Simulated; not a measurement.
# The vacancy V_Ga in Al3GaN4 (Pm) at charge −1, part 3 of 3

Wanted: the geometry of V_Ga at charge −1 in Al3GaN4 (Pm), and the states that it brings. We take a cell of 96 host atoms with 1 Ga taken out.

Plane-wave PAW DFT, PBEsol and r2SCAN; relaxation and single points of a defect supercell at fixed charge in a uniform background.

So far. Step 3 (Levels and charges at this geometry): Under PBEsol at the first k-point of a 2×2×2 shifted mesh, the highest filled state is spin down, spread over 7 of 95 atoms, and the lowest empty one, 0.10 eV above it, is spin down, spread over 4 of 95 atoms. Step 4 (Single point, r2SCAN): Under r2SCAN at one point at (¼, ¼, ¼), the highest filled state is spin down, spread over 7 of 95 atoms, and the lowest empty one, 0.14 eV above it, is spin down, spread over 4 of 95 atoms.

## Step 4: Single point, r2SCAN (continued)

Level of this step: plane-wave PAW DFT, r2SCAN; single point of a charged defect supercell on the structure relaxed with PBEsol.

Isotropic hyperfine couplings from the contact spin densities (Fermi contact term with core polarisation, no dipolar part), the largest:

```
atom  isotope  distance from the centre (Å)  contact spin density (e/Å³)  A (MHz)
Ga68     69Ga                          3.10                       -0.612    -48.8
Ga52     69Ga                          3.09                       -0.594    -47.4
 N84      14N                          2.11                        0.664     15.9
 N71      14N                          2.10                        0.521     12.5
 N87      14N                          2.11                        0.516     12.4
```

Spin density in the ac plane at fractional y = 0.667, through the centre, with atoms of Al and Ga and N within 0.45 Å of it.

Ten even steps from '_' (-0.04 × 1e-1 e/Å³) to '@' (6.29 × 1e-1 e/Å³), each cell a mean:
```
________________________________________________________
________________________________________________________
________________________________________________________
________________________________________________________
________________________________________________________
________________________________________________________
________________________________________________________
________________________________________________________
________________________________________________________
________________________________________________________
________________________________________________________
________________________________________________________
________________________________________________________
________________________________________________________
__________________________....__....____________________
________________________..==##++@@--____________________
__________________________::==--##::____________________
________________________________________________________
__________________________________________..::::________
__________________________________________::%%++________
____________________________________________::++::______
____________________________________________::==::______
________________________________________________________
________________________________________________________
```
Columns run along a (10.1 Å), rows up along c (10.8 Å). Atoms in or near the plane, at fractional coordinates: Al at (0.00, 0.17), Ga at (0.25, 0.33), N at (0.06, 0.33), N at (0.31, 0.16), Al at (0.00, 0.67), Ga at (0.25, 0.83), N at (0.05, 0.83), N at (0.31, 0.66), Al at (0.50, 0.17), N at (0.54, 0.33), N at (0.82, 0.15), Al at (0.50, 0.67), Ga at (0.75, 0.83), N at (0.56, 0.83) and more.

From the caveats of place-levels on the PBEsol run of this state at a 2×2×2 shifted mesh, each cut to its opening words:

- charge −1 (2 μB): it parts from the run at its places by a charge that spreads by about 1.9 Å along one vector (1.6 Å or more is wide), by its potential at epsilon [4.99, 4.79, [...]

## Step 5: Summary of results

- charge: −1
- total moment: 2.00 μB, locked in the input
- energy gained in the first finished relaxation of this state as set up: 3.06 eV, from the randomly displaced start
- largest displacement from the ideal sites (PBEsol): 0.16 Å
- atoms nearest to the centre (PBEsol): N 2.08, N 2.10, N 2.11, N 2.11, Al 3.07, Al 3.07, Al 3.08, Al 3.08, Ga 3.09, Al 3.09, Al 3.10, Ga 3.10, N 3.11, Al 3.11 Å
- correction by place-levels, image charge and alignment (PBEsol): 0.48 eV
- highest filled state at the first k-point (PBEsol, 2×2×2 shifted mesh): spin down, spread over 7 of 95 atoms
- lowest empty state at the first k-point (PBEsol, 2×2×2 shifted mesh): 0.10 eV above it, spin down, spread over 4 of 95 atoms
- largest moment in an atom's sphere (PBEsol, 2×2×2 shifted mesh): 0.31 μB on N84; 1 other comes within a tenth of that
- largest contact hyperfine coupling (PBEsol, 2×2×2 shifted mesh): -35 MHz (69Ga, Ga68)
- highest filled state at the first k-point (r2SCAN, one point at (¼, ¼, ¼)): spin down, spread over 7 of 95 atoms
- lowest empty state at the first k-point (r2SCAN, one point at (¼, ¼, ¼)): 0.14 eV above it, spin down, spread over 4 of 95 atoms
- largest moment in an atom's sphere (r2SCAN, one point at (¼, ¼, ¼)): 0.37 μB on N84
- largest contact hyperfine coupling (r2SCAN, one point at (¼, ¼, ¼)): -49 MHz (69Ga, Ga68)

At charge −1 the cell relaxes by 3.06 eV from its start (a figure that depends in part on that start) in its first finished relaxation; after the last one (PBEsol) atoms stand up to 0.16 Å from the ideal sites; at the first k-point (PBEsol, 2×2×2 shifted mesh) the highest filled state is spread over 7 of 95 atoms and the lowest empty one lies 0.10 eV above it. place-levels (PBEsol) holds charge −1 at 2 μB (lowest) and 0 μB (0.32 eV over the lowest), and puts (0/−1) at 0.92 eV and (−1/−2) at 1.56 eV above the valence top, with a gap of 3.48 eV. The energy fell by 3.063 eV from the randomly displaced start; against the sites as typed, N87 ends farthest off, by 0.16 Å, once the mean shift is taken out. Against a neutral run at the same places, place-levels reads the difference in charge as wide (1.95 Å where it is widest against the cell, wide from 1.63 Å); the carrier so read can be that of either run. Limits (PBEsol results): PBEsol makes the gap too small and tends to spread out bound carriers.

Wall times in the study that this comes from, which may hold more runs than are used here:

| run | level | formula | atoms | charge | k-mesh | cutoff | hardware | runs | wall time |
| --- | --- | --- | --- | --- | --- | --- | --- | --- | --- |
| relaxation of atoms | PBEsol | Al36Ga11N48; Al3GaN4 | 48 to 95 | -3 to +1 | 1×1×1 to 2×1×1 | 420 eV | 4 threads of Arm Neoverse V2, shared host | 4 | 17 s to 2.5 min each |
| relaxation of atoms | PBEsol, spin-polarised | Al36Ga11N48 | 95 | -2 to +1 | 1×1×1 | 420 eV | 4 threads of Arm Neoverse V2, shared host | 5 | 3.4 to 6.1 min each |
| write-host-input (post-processing) | PBEsol | Al3GaN4 | 8 | 0 | – | – | 4 threads of Arm Neoverse V2, shared host | 2 | 0.46 to 0.58 s each |
| SCF and bands | PBEsol | Al3GaN4 | 8 | 0 | 6×9×5 | 420 eV | 4 threads of Arm Neoverse V2, shared host | 2 | 16 to 19 s each |
| SCF, from a saved state | PBEsol | Al36Ga11N48 | 95 | -3 to +1 | 2×2×2 | 420 eV | 4 threads of Arm Neoverse V2, shared host | 3 | 2.5 to 2.8 min each |
| SCF, from a saved state | PBEsol, spin-polarised | Al36Ga11N48 | 95 | 0 | 2×2×2 | 420 eV | 4 threads of Arm Neoverse V2, shared host | 6 | 6.6 to 8.9 min each |
| SCF and fields at the nuclei, from a saved state | PBEsol, spin-polarised | Al36Ga11N48 | 95 | -2 to +1 | 2×2×2 | 420 eV | 4 threads of Arm Neoverse V2, shared host | 5 | 4.9 to 6.2 min each |
| SCF | PBEsol | Al3GaN4 | 48 | 0 | 4×2×2 | 420 eV | 4 threads of Arm Neoverse V2, shared host | 1 | 22 s |
| place-levels (post-processing) | PBEsol | Al36Ga11N48 | 95 | 0 | – | – | 4 threads of Arm Neoverse V2, shared host | 1 | 0.93 s |
| SCF | r2SCAN | Al36Ga11N48; Al3GaN4 | 16 to 95 | -3 to +1 | 1×1×1 to 1×3×2 | 500 eV | 4 threads of Arm Neoverse V2, shared host | 4 | 6.2 to 84 s each |
| SCF and fields at the nuclei | r2SCAN, spin-polarised | Al36Ga11N48 | 95 | -2 to +1 | 1×1×1 | 500 eV | 4 threads of Arm Neoverse V2, shared host | 5 | 2.7 to 3.4 min each |
| write-host-input (post-processing) | r2SCAN | Al3GaN4 | 8 | 0 | – | – | 4 threads of Arm Neoverse V2, shared host | 1 | 0.5 s |
| SCF and bands | r2SCAN | Al3GaN4 | 8 | 0 | 6×9×5 | 500 eV | 4 threads of Arm Neoverse V2, shared host | 1 | 33 s |
| place-levels (post-processing) (altered settings) | PBEsol | Al36Ga11N48 | 95 | 0 | – | – | 4 threads of Arm Neoverse V2, shared host | 1 | 0.96 s |
| SCF | PBEsol, spin-polarised | Al36Ga11N48 | 95 | +1 | 1×1×1 | 420 eV | 4 threads of Arm Neoverse V2, shared host | 1 | 1.9 min |
| cell relaxation | PBEsol | Al3GaN4 | 8 | 0 | 6×9×5 | 420 eV | 4 threads of Intel Xeon 6975P-C (Granite Rapids), shared host | 1 | 8 s |
| DFPT phonons | PBEsol | Al3GaN4 | 8 | 0 | 5×8×5 | 420 eV | 4 threads of Arm Neoverse V1, shared host | 1 | 4 min |
| SCF | PBEsol | Al3GaN4 | 8 to 96 | 0 | 1×1×1 to 6×9×5 | 420 eV | 4 threads of Arm Neoverse V1, shared host | 2 | 4.8 to 16 s each |
| relaxation of atoms | PBEsol | Al3GaN4 | 96 | 0 | 1×1×1 | 420 eV | 4 threads of Arm Neoverse V1, shared host | 1 | 1.9 min |
| cell relaxation | PBEsol | Ga; Al | 1 to 4 | 0 | 10×10×9 to 16×16×16 | 420 eV | 1 thread of Arm Neoverse V2, shared host | 2 | 5.9 s to 2.2 min each |
| relaxation of atoms | PBEsol | N | 2 | 0 | 1×1×1 | 420 eV | 1 thread of Arm Neoverse V2, overloaded host | 1 | 39 s |

Each time is that of one step. Some steps read the files of earlier runs, which need not all be listed here.

[Logs are printed without paths, hosts, clocks, repeated set-up lines and the standing remarks that a program may print on its own settings, such as how far it seeks lower states.]

[Hosts, paths, dates, database ids (printed as entryN), source tags and the programs' standing remarks are cut or masked in the printed files.]

[A defect's name tells the site on which it was built; relaxed atoms can leave that site.]

[For some hosts the program warned that the k-mesh of the response run may be too coarse for force constants and the static dielectric constant; such warnings are not shown here.]
